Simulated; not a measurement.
# Levels of theory for the phonons of NaFeO2 (R-3m), part 2 of 4

Wanted: the same phonon run on NaFeO2 (R-3m) at several levels of theory.

DFT PBEsol+U, scalar-relativistic, plane waves, PAW; PAW set soft_1 (the session's first sound run).

So far. Step 3 (A magnetic order at the starting cell, 8 atoms): At this level the gap is 1.83 eV on the k-mesh of the self-consistent run, which can miss the band edges. The cell carries a net spin moment of 0.00 μB and an absolute one of 9.97 μB, so the moments cancel. Step 7 (The orders compared): The start carried on is the ferromagnetic one.

**8. Relaxation**

Harmonic phonons are second derivatives at a point where the forces vanish, and they are wanted at zero stress, so atoms and cell are relaxed first.

System of this step: NaFeO2 (R-3m). It takes space group R-3m (No. 166, trigonal). Conventional cell: a = 3.018 Å, b = 3.018 Å, c = 16.011 Å, α = 90.00°, β = 90.00°, γ = 120.00°. Na has 6 O at 2.35 Å nearest. Fe has 6 O at 2.06 Å nearest. Nearest to O lie 3 Fe at 2.06 Å and 3 Na at 2.35 Å. Farther neighbours and most contacts between anions are not listed.

Contents of input.yaml:

```yaml
crystal:
  lattice:
    - [1.5090029946, 0.8712232851, 5.337054717]
    - [-1.5090029946, 0.8712232851, 5.337054717]
    - [0.0, -1.7424465702, 5.337054717]
  atoms:
    - { symbol: Na, position: [0.0, 0.0, 0.0] }
    - { symbol: Fe, position: [0.5, 0.5, 0.5], spin: 4.37 }
    - { symbol: O, position: [0.76513884, 0.76513884, 0.76513884], spin: 0.34 }
    - { symbol: O, position: [0.23486116, 0.23486116, 0.23486116], spin: 0.34 }
kpoints:
  mp_grid: { grid: [9, 9, 9] }
hamiltonian:
  xc: pbesol
  hubbard:
    sites: [{ species: Fe, l: d, u_eff: 5.3 }]
    projectors: ortho-atomic
  pseudopotentials: { kind: paw, paw: { folder: soft_1 }, xc_functional: pbe }
scf:
  occupations: { method: gaussian, width: 0.02 }
output:
  forces: true
  stress: true
  eigenvalues: true
  populations: true
magnetization:
  spin_polarized: true
relax:
  adjacent_minimum: "off"
  f_tol: 0.005
  max_steps: 80
  cell: { stress_tol: 0.05 }
```

Run with:

```
$ dft run input.yaml --threads 4 --pin off --max-ram 16384MiB --backend cpu --events-out ev --progress --plain --runs-dir out
```

Numbers of over 12 decimals in the logs are rounded to 6 here.

Output:

```text
Warning: where an SCF of this run starts from atoms to list the orders of its open shells, Fe (site 1, from 0) starts with 4.00 μB on its 3d shell, in the place of the 4.37 μB that the deck gives it: its open shells can hold no more by Hund's first rule. To start from spheres of the given moment, type scf.initial_density.shell_occupations: []
[...]
Crystal: 4 atoms, lattice volume = 42.099 Å³
Basis set: ecut = 420 eV, 809 PW (Γ), FFT grids on a1−a3, a2−a3, a3, exchange–correlation on 48×48×80 points (8 copies of the dense FFT grid, shifted against one another)
Bands: 26, of which v1, the nominal top of the filled ones, is band 19 counted from 1 (18 counted from 0)
Symmetry: 12 space group operations
[...]
k-points: 85 of 729
[...]
Starting moments: Σ|m| = 5.05 μB on 3 of 4 sites
[...]
SCF iter   1: F=—  HF=-7045.219977 eV  |F-HF|=—  |Δ(HF+E_count)|=         —  Δρ=6.98e-2 (↑6.98e-2 ↓5.59e-2)  dr2=2.23e0  dr2_m=9.17e-1  M=5.000 μB ∫|m|=5.000 μB  β_m=0.30  ethr=3.10e-3  ⟨swp⟩=5.5  Hψ=17507  notcnv=0
[...]
SCF iter  18: F=-7044.861059 eV  HF=-7044.861059 eV  |F-HF|=2.51e-10  |Δ(HF+E_count)|=  1.96e-10  Δρ=7.28e-7 (↑4.63e-7 ↓7.28e-7)  dr2=2.79e-10  dr2_m=7.76e-11  M=5.000 μB ∫|m|=5.000 μB  ethr=3.72e-12  ⟨swp⟩=1.0  Hψ=9852  notcnv=0
SCF 1 converged in 18 iterations: F = -7044.861059 eV  dr2 = 2.79e-10
[...]
relax step   1: F+E_penalty+E_count = -7044.86105869 eV  Δ(F+E_penalty+E_count) = +0.000e0 eV  max|allowed force component| = 6.721e-3 eV/Å  Δτ_max = 0.0000 Å  P = +2.346 GPa  Ω = 42.099 Å³  (18 SCF iters, dr2 threshold 1.00e-7 eV, accepted)
Crystal: 4 atoms, lattice volume = 42.526 Å³
Basis set: ecut = 420 eV, 827 PW (Γ), FFT grids on a1−a3, a2−a3, a3, exchange–correlation on 48×48×80 points (8 copies of the dense FFT grid, shifted against one another)
[...]
Starting moments: Σ|m| = 5.05 μB on 3 of 4 sites; this step starts from the density that it was given
[...]
iter 1 solved again at ethr=6.36e-7 eV; its pass at ethr=3.10e-3 eV (dr2=2.35e-4 eV) is discarded
[...]
SCF iter   5: F=-7044.864388 eV  HF=-7044.864388 eV  |F-HF|=1.73e-8  |Δ(HF+E_count)|=   3.31e-6  Δρ=2.73e-5 (↑8.89e-6 ↓2.73e-5)  dr2=1.41e-7  dr2_m=9.96e-8  M=5.000 μB ∫|m|=5.000 μB  ethr=1.08e-9  ⟨swp⟩=2.9  Hψ=15084  notcnv=0
SCF 2 converged in 5 iterations: F = -7044.864388 eV  dr2 = 1.41e-7
relax step   2: F+E_penalty+E_count = -7044.86438796 eV  Δ(F+E_penalty+E_count) = -3.329e-3 eV  max|allowed force component| = 1.666e-2 eV/Å  Δτ_max = 0.0045 Å  P = +0.931 GPa  Ω = 42.526 Å³  energy of the carried Pulay correction = -1.170e-3 eV  (5 SCF iters, dr2 threshold 4.00e-7 eV, accepted)
Crystal: 4 atoms, lattice volume = 42.839 Å³
[...]
SCF iter   5: F=-7044.864512 eV  HF=-7044.864512 eV  |F-HF|=1.17e-7  |Δ(HF+E_count)|=   2.81e-6  Δρ=1.70e-5 (↑1.25e-5 ↓1.70e-5)  dr2=4.32e-8  dr2_m=6.65e-8  M=5.000 μB ∫|m|=5.000 μB  ethr=1.08e-9  ⟨swp⟩=5.2  Hψ=17666  notcnv=0
SCF 3 converged in 5 iterations: F = -7044.864512 eV  dr2 = 4.32e-8
relax step   3: F+E_penalty+E_count = -7044.86451181 eV  Δ(F+E_penalty+E_count) = -1.239e-4 eV  max|allowed force component| = 5.487e-3 eV/Å  Δτ_max = 0.0025 Å  P = -0.011 GPa  Ω = 42.839 Å³  energy of the carried Pulay correction = -2.021e-3 eV  (5 SCF iters, dr2 threshold 4.00e-7 eV, accepted)
[...]
relax step   4: F+E_penalty+E_count = -7044.86451138 eV  Δ(F+E_penalty+E_count) = +4.288e-7 eV  max|allowed force component| = 2.103e-4 eV/Å  Δτ_max = 0.0003 Å  P = -0.001 GPa  Ω = 42.840 Å³  energy of the carried Pulay correction = -2.024e-3 eV  (5 SCF iters, dr2 threshold 1.88e-9 eV, accepted)
[...]
relax step   5: F+E_penalty+E_count = -7044.86672488 eV  Δ(F+E_penalty+E_count) = -2.213e-3 eV  max|allowed force component| = 8.811e-4 eV/Å  Δτ_max = 0.0000 Å  P = +0.081 GPa  Ω = 42.840 Å³  stress off target by 8.44e-2 GPa  SCF on the basis re-selected at this cell (its energy is not comparable with the rows above)  (7 SCF iters)
[...]
relax step   6: F+E_penalty+E_count = -7044.86665495 eV  Δ(F+E_penalty+E_count) = +6.993e-5 eV  max|allowed force component| = 5.679e-5 eV/Å  Δτ_max = 0.0004 Å  P = +0.003 GPa  Ω = 42.869 Å³  energy of the carried Pulay correction = -7.767e-5 eV  (4 SCF iters, dr2 threshold 1.78e-8 eV, accepted)
[...]
SCF iter   5: F=-7044.866747 eV  HF=-7044.866747 eV  |F-HF|=2.19e-10  |Δ(HF+E_count)|=  3.27e-11  Δρ=3.21e-7 (↑3.21e-7 ↓3.19e-7)  dr2=1.45e-11  dr2_m=2.72e-11  M=5.000 μB ∫|m|=5.000 μB  ethr=1.00e-12  ⟨swp⟩=3.0  Hψ=14505  notcnv=0
SCF 7 converged in 5 iterations: F = -7044.866747 eV  dr2 = 1.45e-11
relax step   7: F+E_penalty+E_count = -7044.86674719 eV  Δ(F+E_penalty+E_count) = -9.224e-5 eV  max|allowed force component| = 3.146e-5 eV/Å  Δτ_max = 0.0000 Å  P = +0.004 GPa  Ω = 42.869 Å³  stress off target by 5.42e-3 GPa  SCF on the basis re-selected at this cell (its energy is not comparable with the rows above)  (5 SCF iters)
[...]
SCF converged after 5 iterations
Magnetization: 5.0000 μB (21.0000 up, 16.0000 down)
Absolute magnetization: 5.0002 μB (∫|ρ↑−ρ↓|, with the PAW one-centre terms)
[...]
Per-site moments (μB) at R_I (Å): [(0.00803854, 0.977110), (3.975673, 0.851757), (0.303415, 0.851757), (0.303415, 0.851757)]
Free energy (F): -7044.866747 eV
[...]
Internal energy: -7044.866747 eV  (E = F + TS)
E sigma→0 (E₀):  -7044.866747 eV
Fermi energy:    9.442665 eV
[...]
--- Forces (eV/Å), atoms counted from 1 ---
  atom   1  Na    -0.00000000    -0.00000000     0.00000000
  atom   2  Fe    -0.00000000    -0.00000000    -0.00000000
  atom   3  O      0.00000000    -0.00000000    -0.00003146
  atom   4  O      0.00000000     0.00000000     0.00003146
  max |Σ_I F_I| component: 5.06e-19 eV/Å
--- Stress (GPa, compression-positive) ---
        0.003367       0.000000      -0.000000
        0.000000       0.003367      -0.000000
       -0.000000      -0.000000       0.005417
  P = ⅓ Tr σ = 0.0041 GPa (0.041 kbar)
--- Band table (eV; the first three rows and the last of 170) ---
  k-point 0 ↑: bands = [... 15 lower, 4.9512, 7.1351, 7.2731, 7.2731, 8.4772, 8.4772, 11.9495, 15.6118, ... 3 higher]
  k-point 1 ↑: bands = [... 15 lower, 4.9256, 6.7879, 7.1919, 7.2035, 8.0341, 8.4204, 12.5969, 16.1424, ... 3 higher]
  k-point 2 ↑: bands = [... 15 lower, 4.7690, 6.0670, 6.9013, 6.9405, 7.4242, 8.3466, 13.9779, 17.1524, ... 3 higher]
  k-point 84 ↓: bands = [... 15 lower, 7.5780, 10.6223, 10.7996, 11.2482, 11.6116, 11.9150, 15.1420, 15.3945, ... 3 higher]
Occupation matrices written to <dir>
--- Relaxed structure (5 steps of the walk, 5 accepted, 2 SCFs on fresh bases) ---
  F+E_penalty+E_count = -7044.86674719 eV   max|allowed force component| = 3.146e-5 eV/Å   (the final SCF, on the basis selected at the relaxed cell)
  cell:  # Å, volume = 42.8690 Å³
    - [1.519213, 0.877118, 5.361855]
    - [-1.519213, 0.877118, 5.361855]
    - [0, -1.754236, 5.361855]
  atoms:
    - { symbol: Na, position: [0, 0, 0] }
    - { symbol: Fe, position: [0.500000, 0.500000, 0.500000] }
    - { symbol: O, position: [0.765621, 0.765621, 0.765621] }
    - { symbol: O, position: [0.234379, 0.234379, 0.234379] }
--- Löwdin populations: 4 sites ---
  site symbol       q [e]    m [muB]
     0     Na      8.2901     0.0118
     1     Fe     14.3447     4.1744
     2      O      7.0693     0.3942
     3      O      7.0693     0.3942
  spilling = 0.006122 (of n_electrons = 37.000000)
```

Wall time 21 s (4 threads of Arm Neoverse V1, shared host); peak memory 0.54 GiB; 79 s of CPU time.

Step by step:

```
step  energy less that of the first step (eV)  largest force component (eV/Å)  pressure (GPa)  volume (Å³)
   1                                   0.0000                          0.0067            2.35        42.10
   2                                  -0.0033                          0.0167            0.93        42.53
   3                                  -0.0035                          0.0055           -0.01        42.84
   4                                  -0.0035                          0.0002            0.00        42.84
  5*                                  -0.0057                          0.0009            0.08        42.84
   6                                  -0.0056                          0.0001            0.00        42.87
  7*                                  -0.0057                          0.0000            0.00        42.87
```

Relaxation steps marked * repeat the geometry before them on a plane-wave basis chosen anew for their cell, so energy and pressure can jump there.

Forces are held to the 12 operations that the run works with; a distortion that breaks them can't arise in this run.

```
conventional cell, symmetrised  before   after  change
                         a (Å)   3.018   3.038  +0.7 %
                         b (Å)   3.018   3.038  +0.7 %
                         c (Å)  16.011  16.086  +0.5 %
              volume (Å³/atom)   10.52   10.72  +1.8 %
```

The relaxed structure:

```xyz
4
Lattice="1.5192 0.8771 5.3619 -1.5192 0.8771 5.3619 0.0000 -1.7542 5.3619" Properties=species:S:1:pos:R:3 pbc="T T T"
Na    0.0000    0.0000    0.0000
Fe    0.0000    0.0000    8.0428
O     0.0000    0.0000   12.3155
O     0.0000    0.0000    3.7701
```

Numbers from this step:

| Property | Result |
| --- | --- |
| absolute magnetization | 5.000 μB |
| site moments | 0.008039, 3.976, 0.3034, 0.3034 μB |
| pressure | 0.004050 GPa |
| gap on the k-mesh | 1.810 eV |
| volume per atom | 10.72 Å³ |
| gap by spin | 3.412, 2.515 eV |
| direct gap on mesh | 1.970 eV |

In this step the volume went from 10.52 to 10.72 Å³/atom.

**9. Tight relaxation**

Phonons need a cell at rest on their own settings, so the relaxation is repeated with tight tolerances on forces and stress, using the mesh and the filling of the phonon run that follows.

input.yaml, the sections that differ from step 8:

```yaml
crystal:
  lattice:
    - [1.5192128527, 0.8771179495, 5.3618550288]
    - [-1.5192128527, 0.8771179495, 5.3618550288]
    - [0.0, -1.7542358989, 5.3618550288]
  atoms:
    - { symbol: Na, position: [0.0, 0.0, 0.0] }
    - { symbol: Fe, position: [0.5, 0.5, 0.5], spin: 4.37 }
    - { symbol: O, position: [0.7656212941, 0.7656212941, 0.7656212941], spin: 0.33 }
    - { symbol: O, position: [0.2343787059, 0.2343787059, 0.2343787059], spin: 0.33 }
relax:
  adjacent_minimum: "off"
  f_tol: 0.001
  max_steps: 60
  cell: { stress_tol: 0.01 }
# kpoints, hamiltonian, scf, output, magnetization: as in step 8
```

Output:

```text
[...]
Crystal: 4 atoms, lattice volume = 42.869 Å³
Basis set: ecut = 420 eV, 827 PW (Γ), FFT grids on a1−a3, a2−a3, a3, exchange–correlation on 48×48×80 points (8 copies of the dense FFT grid, shifted against one another)
Bands: 26, of which v1, the nominal top of the filled ones, is band 19 counted from 1 (18 counted from 0)
[...]
- { symbol: Fe, position: [0.5, 0.5, 0.5] }
    - { symbol: O, position: [0.765621, 0.765621, 0.765621] }
    - { symbol: O, position: [0.2343787059, 0.2343787059, 0.2343787059] }
--- Löwdin populations: 4 sites ---
  site symbol       q [e]    m [muB]
     0     Na      8.2901     0.0118
     1     Fe     14.3447     4.1744
     2      O      7.0693     0.3942
     3      O      7.0693     0.3942
  spilling = 0.006122 (of n_electrons = 37.000000)
[key lines of the parts left out:]
SCF converged after 8 iterations
Magnetization: 5.0000 μB (21.0000 up, 16.0000 down)
Free energy (F): -7044.866747 eV
Fermi energy:    9.442670 eV
P = ⅓ Tr σ = 0.0041 GPa (0.041 kbar)
```

Run time: 9.4 s. Hardware: 4 threads; peak memory 0.53 GiB.

Little changed from the start: no atom moved by 0.005 Å and no cell edge by 0.1 %.

Numbers from this step:

```yaml
pressure: 0.004059 GPa
```

The largest force component left is 0.031 meV/Å and the pressure is 0.004 GPa, within the tolerances set. The cell now holds 10.72 Å³/atom.

(Part 2 of 4 ends here.)

[Logs are printed without paths, hosts, clocks, repeated set-up lines and the standing remarks that a program may print on its own settings, such as how far it seeks lower states.]

[Hosts, paths, dates, database ids (printed as entryN), source tags and the programs' standing remarks are cut or masked in the printed files.]
